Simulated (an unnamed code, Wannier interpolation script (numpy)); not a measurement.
# CaHg: Hall response under strain

Aim: follow the Hall conductivities of CaHg as the cell is strained.

Method: PBE, plane waves, spinors with spin–orbit coupling; Wannier interpolation on the unnamed code's states.

Most raw output is cut from this account.

## (1) The starting structure

It takes space group Pm-3m (No. 221, cubic). Conventional cell: a = 3.755 Å, b = 3.755 Å, c = 3.755 Å, α = 90.00°, β = 90.00°, γ = 90.00°. Ca has 8 Hg at 3.25 Å nearest. Nearest to Hg lie 8 Ca at 3.25 Å. Farther neighbours are not listed.

The cell is taken from the Materials Project. The cell comes from a database of computed structures and need not be a phase that has been made.

## (2) The state with spin–orbit coupling, the unnamed code

Without spin–orbit coupling the spin Hall conductivity of a non-magnetic crystal vanishes, so the run uses two-component states. It also sets the energy scale for the windows of the Wannier step. A path through the zone is solved too, as a test for the model.

File input.yaml:

```yaml
crystal:
  lattice:
    - [3.75465468, 0.0, 0.0]
    - [0.0, 3.75465468, 0.0]
    - [0.0, 0.0, 3.75465468]
  atoms:
    - { symbol: Ca, position: [0.0, 0.0, 0.0] }
    - { symbol: Hg, position: [0.5, 0.5, 0.5] }
kpoints:
  mp_grid: { grid: [6, 6, 6] }
  band_path:
    path:
      - [0.0, 0.0, 0.0]
      - [0.0, 0.5, 0.0]
      - [0.5, 0.5, 0.0]
      - [0.0, 0.0, 0.0]
      - [0.5, 0.5, 0.5]
      - [0.0, 0.5, 0.0]
    npoints: 15
scf:
  occupations: { method: fermi_dirac, width: 0.05 }
  n_extra_bands: 24
  max_iter: 120
hamiltonian:
  xc: pbe
magnetization:
  noncollinear: true
  spin_orbit: true
output:
  write_bands: true
  eigenvalues: true
checkpoint:
  write: ck
```

Command:

```console
> dft run input.yaml --threads 4 --pin off --max-ram 9216MiB --backend cpu --events-out ev --progress --plain --runs-dir out
```

Run time: 5.2 s. Hardware: 4 threads of Intel Xeon 6975P-C (Granite Rapids), shared host; peak memory 0.61 GiB.

This step gave:

* Fermi energy: 11.09 eV

The run, held to time reversal, converged; its Fermi energy lies at 11.09 eV on this program's zero.

## (3) The Wannier set

The dense sums are done on a tight-binding model made from this coarse mesh. The frozen window covers the Fermi energy, where the model has to be best; the outer window reaches high to give the trial orbitals states to project on.

Trial orbitals: Ca 4s, Ca 4p, Ca 3d, Hg 6s, Hg 6p and Hg 5d (36 spinor functions). The windows are counted from the Fermi energy of the run before: outer to 28.0 eV above it, frozen to 3.0 eV.

input.yaml, the sections that differ from step 2:

```yaml
kpoints:
  mp_grid: { grid: [6, 6, 6] }
checkpoint:
  read: ck
output:
  wannier:
    kmesh: [4, 4, 4]
    projections:
      - { species: Ca, l: s, shell: 4 }
      - { species: Ca, l: p, shell: 4 }
      - { species: Ca, l: d, shell: 3 }
      - { species: Hg, l: s, shell: 6 }
      - { species: Hg, l: p, shell: 6 }
      - { species: Hg, l: d, shell: 5 }
    seedname: w
    disentanglement: { window: [2.65, 39.11], frozen_window: [2.65, 14.09] }
# crystal, scf, hamiltonian, magnetization: as in step 2
```

Wall time 8.8 s (4 threads); peak memory 0.83 GiB.

The run warns that some states missed the solver's threshold; the test on the path below shows whether that reached the model.

The run wrote the overlaps, projections and energies for the next step.

## (4) Sums over the zone

Now the model is summed over the zone. Several meshes show the convergence; the finer ones use the symmetry of the state to skip equivalent points.

A script picks the subspace from the projections, lowers the spread by a short descent, and takes spin and orbital operators from the orthonormalised projections. Pairs of states closer than 0.02 eV are damped in the spin and orbital sums (the key broadening serves the optics alone). Meshes are rounded to multiples of the Wannier mesh, and the results are averaged over the point group, which imposes its zeros and equalities. The tops of the windows are set anew from the energies on the Wannier mesh. 

File berry.in:

```
seed = w
model = projections
fermi_energy = 11.09224
temperature = 300
threads = 4
electrons = 14
meshes = 28 28 28  56 56 56  84 84 84
reduce_mesh = true
outer_window = 2.65 38.80
frozen_window = 2.65 14.09
subspace_iterations = 15
spread_steps = 150
start = atomic
broadening = 0.05
bands_file = bands.tsv
path = 0 0 0  0 0.5 0  0.5 0.5 0  0 0 0  0.5 0.5 0.5  0 0.5 0
check_window = 1.5
```

Command:

```console
> python berry.py berry.in
```

Run time: 33 s. Hardware: 4 threads; peak memory 0.33 GiB; 1.9 min of CPU time.

Counting electrons on the dense mesh moves the Fermi energy by -73 meV from the typed one; the mesh and smearing of the self-consistent run and the miss of the model all enter. All sums of the script use the moved value.

The model follows the run's bands within 1.5 eV of the Fermi energy to 24 meV r.m.s. and 54 meV at worst, inside the 50 and 400 meV that were set as limits.

On the meshes from coarse to fine the spin Hall component z:xy at 300 K reads 28, 27 and 28 (hbar/e) S/cm. The value is small.

T = 300 K, mesh [84, 84, 84]. Table of spin Hall conductivity, z:xy = x:yz = y:zx by shift of the Fermi energy, zero at the neutral filling:

| shift of the Fermi energy (eV) | spin Hall conductivity, z:xy = x:yz = y:zx ((hbar/e) S/cm) |
| --- | --- |
| -1.50 | 4.8 |
| -1.40 | 5 |
| -1.35 | 5 |
| -1.25 | 4.8 |
| -1.20 | 5.1 |
| -1.10 | 12.2 |
| -1.00 | 34.4 |
| -0.95 | 52 |
| -0.85 | 82.4 |
| -0.75 | 54.4 |
| -0.70 | 31.5 |
| -0.60 | 16.3 |
| -0.55 | 14.8 |
| -0.45 | -4.6 |
| -0.35 | -71.4 |
| -0.30 | -89.4 |
| -0.20 | -84.7 |
| -0.10 | -18.9 |
| -0.05 | 7.3 |
| 0.00 | 27.7 |
| 0.05 | 44 |
| 0.10 | 57.4 |
| 0.20 | 77.8 |
| 0.30 | 92 |
| 0.35 | 97.4 |
| 0.45 | 105 |
| 0.55 | 108 |
| 0.60 | 109 |
| 0.70 | 106 |
| 0.75 | 103 |
| 0.85 | 93.5 |
| 0.95 | 77.5 |
| 1.00 | 67.3 |
| 1.10 | 41.2 |
| 1.20 | 8.9 |
| 1.25 | -9.1 |
| 1.35 | -46.1 |
| 1.40 | -61.5 |
| 1.50 | -71.7 |

## (5) SCF on spinors, the unnamed code

The cell is changed (volume strain +0.060, counted from the unstrained cell), and the chain is run anew.

The cell differs from the one that the last finished run ended in (a 3.755 → 3.828 Å, b 3.755 → 3.828 Å, c 3.755 → 3.828 Å).

input.yaml, the sections that differ from step 3:

```yaml
crystal:
  lattice:
    - [3.82829406, 0.0, 0.0]
    - [0.0, 3.82829406, 0.0]
    - [0.0, 0.0, 3.82829406]
  atoms:
    - { symbol: Ca, position: [0.0, 0.0, 0.0] }
    - { symbol: Hg, position: [0.5, 0.5, 0.5] }
kpoints:
  mp_grid: { grid: [6, 6, 6] }
  band_path:
    path:
      - [0.0, 0.0, 0.0]
      - [0.0, 0.5, 0.0]
      - [0.5, 0.5, 0.0]
      - [0.0, 0.0, 0.0]
      - [0.5, 0.5, 0.5]
      - [0.0, 0.5, 0.0]
    npoints: 15
output:
  write_bands: true
  eigenvalues: true
checkpoint:
  write: ck
# scf, hamiltonian, magnetization: as in step 3
```

Command:

```console
> dft run input.yaml --threads 4 --pin off --max-ram 9216MiB --backend cpu --events-out ev --progress --plain --runs-dir out
```

It took 4.3 s on 4 threads; peak memory 0.62 GiB.

This step gave:

```yaml
fermi_energy: 10.33 eV
```

The run, held to time reversal, converged; its Fermi energy lies at 10.33 eV on this program's zero.

## (6) Overlaps and projections

The Wannier step is made anew for this run.

Trial orbitals: Ca 4s, Ca 4p, Ca 3d, Hg 6s, Hg 6p and Hg 5d (36 spinor functions). The windows are counted from the Fermi energy of the run before: outer to 26.9 eV above it, frozen to 3.0 eV.

input.yaml, the sections that differ from step 5:

```yaml
kpoints:
  mp_grid: { grid: [6, 6, 6] }
checkpoint:
  read: ck
output:
  wannier:
    kmesh: [4, 4, 4]
    projections:
      - { species: Ca, l: s, shell: 4 }
      - { species: Ca, l: p, shell: 4 }
      - { species: Ca, l: d, shell: 3 }
      - { species: Hg, l: s, shell: 6 }
      - { species: Hg, l: p, shell: 6 }
      - { species: Hg, l: d, shell: 5 }
    seedname: w
    disentanglement: { window: [2.0, 37.28], frozen_window: [2.0, 13.33] }
# crystal, scf, hamiltonian, magnetization: as in step 5
```

The job ended after 9 s (4 threads; peak memory 0.84 GiB).

The run warns that some states missed the solver's threshold; the test on the path below shows whether that reached the model.

The run wrote the overlaps, projections and energies for the next step.

## (7) Berry-phase sums

The script again builds its own model from the overlaps and sums it.

File berry.in:

```
seed = w
model = projections
fermi_energy = 10.32949
temperature = 300
threads = 4
electrons = 14
meshes = 24 24 24  56 56 56  84 84 84
reduce_mesh = true
outer_window = 2.0 36.74
frozen_window = 2.0 13.33
subspace_iterations = 15
spread_steps = 150
start = atomic
l_leaves_out = 2 5  # p shells of the metals
broadening = 0.1
bands_file = bands.tsv
path = 0 0 0  0 0.5 0  0.5 0.5 0  0 0 0  0.5 0.5 0.5  0 0.5 0
check_window = 1.5
```

Command:

```console
> python berry.py berry.in
```

Wall time 30 s (4 threads); peak memory 0.32 GiB; 1.7 min of CPU time.

Counting electrons on the dense mesh moves the Fermi energy by -78 meV from the typed one; the mesh and smearing of the self-consistent run and the miss of the model all enter. All sums of the script use the moved value.

The model follows the run's bands within 1.5 eV of the Fermi energy to 23 meV r.m.s. and 58 meV at worst, inside the 50 and 400 meV that were set as limits.

On the meshes from coarse to fine the spin Hall component z:xy at 300 K reads 40, 41 and 41 (hbar/e) S/cm. The last step changes it by under 1 %, so at the Fermi energy the sum has settled for this model.

## (8) The state with spin–orbit coupling, the unnamed code

The cell is changed (volume strain -0.060, counted from the unstrained cell), and the chain is run anew.

The cell differs from the one that the last finished run ended in (a 3.828 → 3.678 Å, b 3.828 → 3.678 Å, c 3.828 → 3.678 Å).

input.yaml, the sections that differ from step 6:

```yaml
crystal:
  lattice:
    - [3.67800757, 0.0, 0.0]
    - [0.0, 3.67800757, 0.0]
    - [0.0, 0.0, 3.67800757]
  atoms:
    - { symbol: Ca, position: [0.0, 0.0, 0.0] }
    - { symbol: Hg, position: [0.5, 0.5, 0.5] }
kpoints:
  mp_grid: { grid: [6, 6, 6] }
  band_path:
    path:
      - [0.0, 0.0, 0.0]
      - [0.0, 0.5, 0.0]
      - [0.5, 0.5, 0.0]
      - [0.0, 0.0, 0.0]
      - [0.5, 0.5, 0.5]
      - [0.0, 0.5, 0.0]
    npoints: 15
output:
  write_bands: true
  eigenvalues: true
checkpoint:
  write: ck
# scf, hamiltonian, magnetization: as in step 6
```

Command:

```console
> dft run input.yaml --threads 4 --pin off --max-ram 9216MiB --backend cpu --events-out ev --progress --plain --runs-dir out
```

The job ended after 3.9 s (4 threads; peak memory 0.59 GiB).

Numbers from this step:

* Fermi energy: 11.94 eV

The run, held to time reversal, converged; its Fermi energy lies at 11.94 eV on this program's zero.

## (9) The Wannier set

Trial orbitals: Ca 4s, Ca 4p, Ca 3d, Hg 6s, Hg 6p and Hg 5d (36 spinor functions). The windows are counted from the Fermi energy of the run before: outer to 29.2 eV above it, frozen to 3.0 eV.

input.yaml, the sections that differ from step 8:

```yaml
kpoints:
  mp_grid: { grid: [6, 6, 6] }
checkpoint:
  read: ck
output:
  wannier:
    kmesh: [4, 4, 4]
    projections:
      - { species: Ca, l: s, shell: 4 }
      - { species: Ca, l: p, shell: 4 }
      - { species: Ca, l: d, shell: 3 }
      - { species: Hg, l: s, shell: 6 }
      - { species: Hg, l: p, shell: 6 }
      - { species: Hg, l: d, shell: 5 }
    seedname: w
    disentanglement:
      window: [3.38, 41.14]
      frozen_window: [3.38, 14.94]
      conv_tol: 1.0e-07
      mix: 1.0
    minimise: true
    conv_tol: 1.0e-05
    max_iter: 1500
    write_tb: true
# crystal, scf, hamiltonian, magnetization: as in step 8
```

The job ended after 11 s (4 threads; peak memory 0.81 GiB).

Read from the output:

```yaml
gauge_invariant_spread: 34.95 Å²
total_spread: 43.25 Å²
line_searches_of_the_spread: 39
subspace_iterations: 51
mean_miss_of_frozen_states_between_mesh_points: 0.004836 eV
```

The run warns that some states missed the solver's threshold; the test on the path below shows whether that reached the model.

## (10) Sums over the zone

File berry.in:

```
seed = w
model = projections
fermi_energy = 11.94459
temperature = 300
threads = 4
electrons = 14
meshes = 28 28 28  56 56 56  84 84 84
reduce_mesh = true
outer_window = 3.38 40.88
frozen_window = 3.38 14.94
subspace_iterations = 15
spread_steps = 150
start = atomic
l_leaves_out = 2 5  # p shells of the metals
broadening = 0.1
bands_file = bands.tsv
path = 0 0 0  0 0.5 0  0.5 0.5 0  0 0 0  0.5 0.5 0.5  0 0.5 0
check_window = 1.5
```

Command:

```console
> python berry.py berry.in
```

Elapsed: 34 s, on 4 threads; peak memory 0.32 GiB; 2 min of CPU time.

Counting electrons on the dense mesh moves the Fermi energy by -58 meV from the typed one; the mesh and smearing of the self-consistent run and the miss of the model all enter. All sums of the script use the moved value.

The model follows the run's bands within 1.5 eV of the Fermi energy to 31 meV r.m.s. and 75 meV at worst, inside the 50 and 400 meV that were set as limits.

On the meshes from coarse to fine the spin Hall component z:xy at 300 K reads 10, 10 and 10 (hbar/e) S/cm. The value is small.

## (11) Trends

| run | spin Hall conductivity ((hbar/e) S/cm) | miss along the path near the Fermi energy, r.m.s. (eV) | core-minutes |
| --- | --- | --- | --- |
| unstrained | 28 | 0.0239 | 3.1 |
| volume strain +0.060 | 41 | 0.0226 | 2.9 |
| volume strain -0.060 | 10 | 0.0311 | 3.3 |

The runs together, line z:xy. Table of spin Hall conductivity, z:xy by shift of the Fermi energy, zero at the neutral filling; values in (hbar/e) S/cm:

| shift of the Fermi energy (eV) | unstrained | volume strain +0.060 | volume strain -0.060 |
| --- | --- | --- | --- |
| -1.50 | 4.8 | 2.4 | 13.2 |
| -1.40 | 5 | 2.7 | 13.2 |
| -1.30 | 4.9 | 2.6 | 16.7 |
| -1.20 | 5.1 | 2.2 | 28.6 |
| -1.10 | 12.2 | 1.1 | 57.8 |
| -1.00 | 34.4 | 3 | 97.3 |
| -0.90 | 70.1 | 17.8 | 122 |
| -0.80 | 78.1 | 40.3 | 99.6 |
| -0.65 | 20.6 | -0.7 | 46.9 |
| -0.55 | 14.8 | -4.7 | 14.3 |
| -0.45 | -4.6 | 0 | -54.6 |
| -0.35 | -71.4 | -18.7 | -87.8 |
| -0.25 | -96.1 | -77.1 | -98.9 |
| -0.15 | -52.6 | -39.8 | -65.7 |
| -0.05 | 7.3 | 20.7 | -9.8 |
| 0.00 | 27.7 | 40.8 | 9.9 |
| 0.05 | 44 | 56.8 | 25.8 |
| 0.15 | 68.5 | 79.8 | 50 |
| 0.25 | 85.6 | 95 | 67.5 |
| 0.35 | 97.4 | 105 | 80.4 |
| 0.45 | 105 | 110 | 89.8 |
| 0.55 | 108 | 111 | 96.2 |
| 0.65 | 108 | 107 | 99 |
| 0.80 | 99 | 92.5 | 96.5 |
| 0.90 | 86.3 | 75 | 88.9 |
| 1.00 | 67.3 | 51.4 | 75.8 |
| 1.10 | 41.2 | 22.3 | 56.2 |
| 1.20 | 8.9 | -10 | 29.2 |
| 1.30 | -27.9 | -30.4 | -4.8 |
| 1.40 | -61.5 | -29.4 | -44.1 |
| 1.50 | -71.7 | -24.6 | -83.1 |

The three components z:xy, x:yz and y:zx, in (ħ/e) S/cm:

| run | z:xy | x:yz | y:zx |
| --- | --- | --- | --- |
| unstrained | 28 | 28 | 28 |
| volume strain +0.060 | 41 | 41 | 41 |
| volume strain -0.060 | 10 | 10 | 10 |

## (12) Outcome

```json
{"spin Hall conductivity z:xy, unstrained": "28 (hbar/e) S/cm", "spin Hall conductivity z:xy, volume strain +0.060": "41 (hbar/e) S/cm", "spin Hall conductivity z:xy, volume strain -0.060": "10 (hbar/e) S/cm"}
```

**Reading.** The three components, equal by symmetry, span 10 to 41 (ħ/e) S/cm over the 3 runs whose values stand. Atoms moved with the cell and were not relaxed. The key l_leaves_out is set in some of the runs alone, so the orbital Hall values in their logs rest on different operators. Some of the Wannier steps also ran the program's own minimisation, which adds to their cost and isn't used in the sums. Only the intrinsic part is computed; wherever there are carriers, scattering adds side-jump and skew parts of either sign. The cell comes from a database of computed structures and need not be a phase that has been made.

[Logs and program files are shortened in this print: banners, set-up blocks, solver, clock and traceback lines can be left out without a mark of their own.]

[Logs are printed without paths, hosts, clocks, repeated set-up lines and the standing remarks that a program may print on its own settings, such as how far it seeks lower states.]

[Hosts, paths, dates, database ids (printed as entryN), source tags and the programs' standing remarks are cut or masked in the printed files.]

[Where a cell is said to come from a database of computed structures, the database is the Materials Project.]

[Lattice constants of own cells that a recipe calls measured were typed without a cited source.]
